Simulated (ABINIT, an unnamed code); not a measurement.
# Rb (Im-3m): electron-phonon coupling

Aim: phonons of metallic Rb (Im-3m) and how strongly they couple to the electrons.

Calculated with ABINIT 10.8.3; DFT PBE, scalar-relativistic, plane waves, PseudoDojo norm-conserving pseudopotentials.

The database entry behind the starting cell lists a temperature near 78 K, so it need not match the best structure at ambient conditions.

### 1. The structure

Symmetry: Im-3m, No. 229, cubic system. The conventional cell has a = 5.661 Å, b = 5.661 Å, c = 5.661 Å, α = 90.00°, β = 90.00°, γ = 90.00°.

### 2. Relaxing the cell and atoms

The harmonic expansion needs vanishing forces, and a free crystal bears no stress, so cell and atoms are brought to rest. Stress is more sensitive to the basis than forces are: the last 3 Ha under the cutoff are smoothed with ecutsm, and the cutoff is raised above that of the later runs.

The starting cell comes from a relaxation made beforehand in the unnamed code (PBE, PseudoDojo NC).

Input file relax.abi:

```
# relaxation
ionmov 2
optcell 2
dilatmx 1.08
ntime 40
tolmxf 1.0d-05
tolvrs 1.0d-14
prtwf 0
prtden 0
chksymtnons 0

# basis, mesh and filling
ecut 26.0
ecutsm 3.0
ngkpt 8 8 8
nshiftk 1
shiftk 0.0 0.0 0.0
istwfk *1
occopt 7
tsmear 0.01
nband 10
nstep 100
diemac 1000000.0
prtebands 0
prtgsr 0

# cell and atoms
acell 3*1.0 Angstrom
rprim 
    -2.830454806 2.830454806 2.830454806
    2.830454806 -2.830454806 2.830454806
    2.830454806 2.830454806 -2.830454806
ntypat 1
znucl 37
natom 1
typat 1
xred 
    0.0 0.0 0.0
pp_dirpath "./pseudo"
pseudos "Rb.upf"
```

Command:

```console
> OMP_NUM_THREADS=1 mpirun -n 4 abinit relax.abi > relax.log
```

Numbers of over 12 decimals in the logs are rounded to 6 here.

relax.abo, the main output file:

```text
[banners, grids, parts of the stress and lines that vanish by symmetry left out]
- input  file    -> relax.abi
- output file    -> relax.abo
- root for input  files -> relaxi
[...]
Symmetries : space group Im -3 m (#229); Bravais cI (body-center cubic)
[...]
mpw =        4906          nfft =      110592          nkpt =          29
[...]
== DATASET  1 ==================================================================
[...]
cutoff_energies: {ecut:  26.0, pawecutdg:  -1.0, }
[...]
ETOT  1  -26.998694399235    -2.700E+01 2.037E-02 1.369E+00
 ETOT  2  -27.004103933539    -5.410E-03 4.749E-04 1.954E-01
 ETOT  3  -27.004118796045    -1.486E-05 7.283E-04 1.077E-02
 ETOT  4  -27.004119763091    -9.670E-07 9.353E-05 1.351E-03
 ETOT  5  -27.004119801008    -3.792E-08 7.648E-05 1.553E-04
[...]
At SCF step   11       vres2   =  1.07E-15 < tolvrs=  1.00E-14 =>converged.
[...]
sigma(1 1)= -7.90476737E-07  sigma(3 2)=  0.00000000E+00
  sigma(2 2)= -7.90476737E-07  sigma(3 1)=  0.00000000E+00
  sigma(3 3)= -7.90476737E-07  sigma(2 1)=  0.00000000E+00
[...]
convergence: {deltae:  1.847E-13, res2:  1.071E-15, residm:  9.185E-07, diffor: null, }
etotal    :  -2.70041198E+01
[...]
ETOT  1  -27.004119829198    -2.700E+01 3.707E-07 1.604E-04
[...]
At SCF step    8       vres2   =  1.44E-15 < tolvrs=  1.00E-14 =>converged.
[...]
sigma(1 1)= -7.83664686E-07  sigma(3 2)=  0.00000000E+00
  sigma(2 2)= -7.83664686E-07  sigma(3 1)=  0.00000000E+00
  sigma(3 3)= -7.83664686E-07  sigma(2 1)=  0.00000000E+00
[...]
convergence: {deltae:  2.274E-13, res2:  1.440E-15, residm:  5.376E-08, diffor: null, }
etotal    :  -2.70041198E+01
[...]
ETOT  1  -27.003989770650    -2.700E+01 5.181E-06 2.174E+00
[...]
ETOT  9  -27.004121826388     6.750E-13 3.039E-08 2.015E-13
 ETOT 10  -27.004121826388    -3.411E-13 5.571E-08 1.578E-15
 At SCF step   10       vres2   =  1.58E-15 < tolvrs=  1.00E-14 =>converged.
[...]
sigma(1 1)= -6.73532730E-09  sigma(3 2)=  0.00000000E+00
  sigma(2 2)= -6.73532730E-09  sigma(3 1)=  0.00000000E+00
  sigma(3 3)= -6.73532730E-09  sigma(2 1)=  0.00000000E+00
[...]
convergence: {deltae: -3.411E-13, res2:  1.578E-15, residm:  5.571E-08, diffor: null, }
etotal    :  -2.70041218E+01
[...]
At Broyd/MD step   3, gradients are converged :
[...]
sigma(1 1)= -6.73532730E-09  sigma(3 2)=  0.00000000E+00
  sigma(2 2)= -6.73532730E-09  sigma(3 1)=  0.00000000E+00
  sigma(3 3)= -6.73532730E-09  sigma(2 1)=  0.00000000E+00
[...]
- sigma(1 1)= -1.98160170E-04  sigma(3 2)=  0.00000000E+00
- sigma(2 2)= -1.98160170E-04  sigma(3 1)=  0.00000000E+00
- sigma(3 3)= -1.98160170E-04  sigma(2 1)=  0.00000000E+00
[...]
fcart     -0.0000000000E+00 -0.0000000000E+00 -0.0000000000E+00
           strten     -6.7353272954E-09 -6.7353272950E-09 -6.7353272955E-09
================================================================================

[key lines of the parts left out:]
pressure_GPa:   1.9816E-04
Total energy (etotal) [Ha]= -2.70041218263884E+01
```

It took 59 s on 4 MPI ranks of Arm Neoverse N1, shared host.

Relaxation path:

| step | energy less that of the first step (eV) | largest force (eV/Å) | volume (Å³) |
| --- | --- | --- | --- |
| 1 | 0.0000 | 0.0000 | 90.70 |
| 2 | 0.0000 | 0.0000 | 90.71 |
| 3 | -0.0001 | 0.0000 | 91.46 |

| conventional cell, symmetrised | before | after | change |
| --- | --- | --- | --- |
| a (Å) | 5.661 | 5.677 | +0.3 % |
| b (Å) | 5.661 | 5.677 | +0.3 % |
| c (Å) | 5.661 | 5.677 | +0.3 % |
| volume (Å³/atom) | 90.70 | 91.46 | +0.8 % |

The relaxed structure:

```
Rb
1.0
    -2.83831    2.83831    2.83831
     2.83831   -2.83831    2.83831
     2.83831    2.83831   -2.83831
Rb
1
Direct
  0.00000 0.00000 0.00000
```

This step gave:

- volume per atom: 91.46 Å³
- pressure: 1.98e-4 GPa
- gap on the k-mesh: 0 eV

The volume changes by +0.8 % from the cell with which this run began.

### 3. Ground state

The response is built on these wavefunctions, so the potential is converged far more tightly than an energy would need. Occupations are smeared.

Input file gs.abi:

```
# ground state
tolvrs 1.0d-16
prtden 1
prtwf 1

# basis, mesh and filling
ecut 20.0
ngkpt 8 8 8
nshiftk 1
shiftk 0.0 0.0 0.0
istwfk *1
occopt 7
tsmear 0.01
nband 10
nstep 100
diemac 1000000.0
prtebands 0
prtgsr 0

# cell and atoms
acell 3*1.0 Angstrom
rprim 
    -2.838308012 2.838308012 2.838308012
    2.838308012 -2.838308012 2.838308012
    2.838308012 2.838308012 -2.838308012
ntypat 1
znucl 37
natom 1
typat 1
xred 
    0.0 0.0 0.0
pp_dirpath "./pseudo"
pseudos "Rb.upf"
```

Command:

```console
> OMP_NUM_THREADS=1 mpirun -n 4 abinit gs.abi > gs.log
```

gs.abo, the main output file:

```text
[banners, grids, parts of the stress and lines that vanish by symmetry left out]
- input  file    -> gs.abi
- output file    -> gs.abo
- root for input  files -> gsi
[...]
Symmetries : space group Im -3 m (#229); Bravais cI (body-center cubic)
[...]
mpw =        2659          nfft =       64000          nkpt =          29
[...]
== DATASET  1 ==================================================================
[...]
cutoff_energies: {ecut:  20.0, pawecutdg:  -1.0, }
[...]
ETOT  1  -26.998894767287    -2.700E+01 1.733E-02 1.099E+00
 ETOT  2  -27.003669900614    -4.775E-03 4.865E-04 7.991E-02
 ETOT  3  -27.003676124579    -6.224E-06 2.826E-04 4.870E-03
 ETOT  4  -27.003676363896    -2.393E-07 4.508E-05 8.161E-04
 ETOT  5  -27.003676391168    -2.727E-08 1.106E-05 9.972E-05
[...]
ETOT 11  -27.003676396272    -8.313E-13 3.481E-07 4.212E-16
 ETOT 12  -27.003676396271     8.313E-13 1.516E-07 3.882E-18
 At SCF step   12       vres2   =  3.88E-18 < tolvrs=  1.00E-16 =>converged.
[...]
sigma(1 1)=  7.72971507E-06  sigma(3 2)=  0.00000000E+00
  sigma(2 2)=  7.72971507E-06  sigma(3 1)=  0.00000000E+00
  sigma(3 3)=  7.72971507E-06  sigma(2 1)=  0.00000000E+00
[...]
convergence: {deltae:  8.313E-13, res2:  3.882E-18, residm:  1.516E-07, diffor: null, }
etotal    :  -2.70036764E+01
[...]
sigma(1 1)=  7.72971507E-06  sigma(3 2)=  0.00000000E+00
  sigma(2 2)=  7.72971507E-06  sigma(3 1)=  0.00000000E+00
  sigma(3 3)=  7.72971507E-06  sigma(2 1)=  0.00000000E+00
[...]
- sigma(1 1)=  2.27416069E-01  sigma(3 2)=  0.00000000E+00
- sigma(2 2)=  2.27416069E-01  sigma(3 1)=  0.00000000E+00
- sigma(3 3)=  2.27416069E-01  sigma(2 1)=  0.00000000E+00
[...]
fcart     -0.0000000000E+00 -0.0000000000E+00 -0.0000000000E+00
           strten      7.7297150708E-06  7.7297150708E-06  7.7297150708E-06
================================================================================

[key lines of the parts left out:]
pressure_GPa:  -2.2742E-01
```

Elapsed: 17 s, on 4 MPI ranks.

Read from the output:

```
pressure : -0.2274 GPa
```

The cell stands at -0.23 GPa: the relaxation ran with a smoothed and higher cutoff, and the difference is a stress of the finite basis.

[end of part 1 of 6]

[Host names and launcher messages were left out of these logs when they were recorded.]

[Logs are printed without paths, hosts, clocks, repeated set-up lines and the standing remarks that a program may print on its own settings, such as how far it seeks lower states.]

[Hosts, paths, dates, database ids (printed as entryN), source tags and the programs' standing remarks are cut or masked in the printed files.]
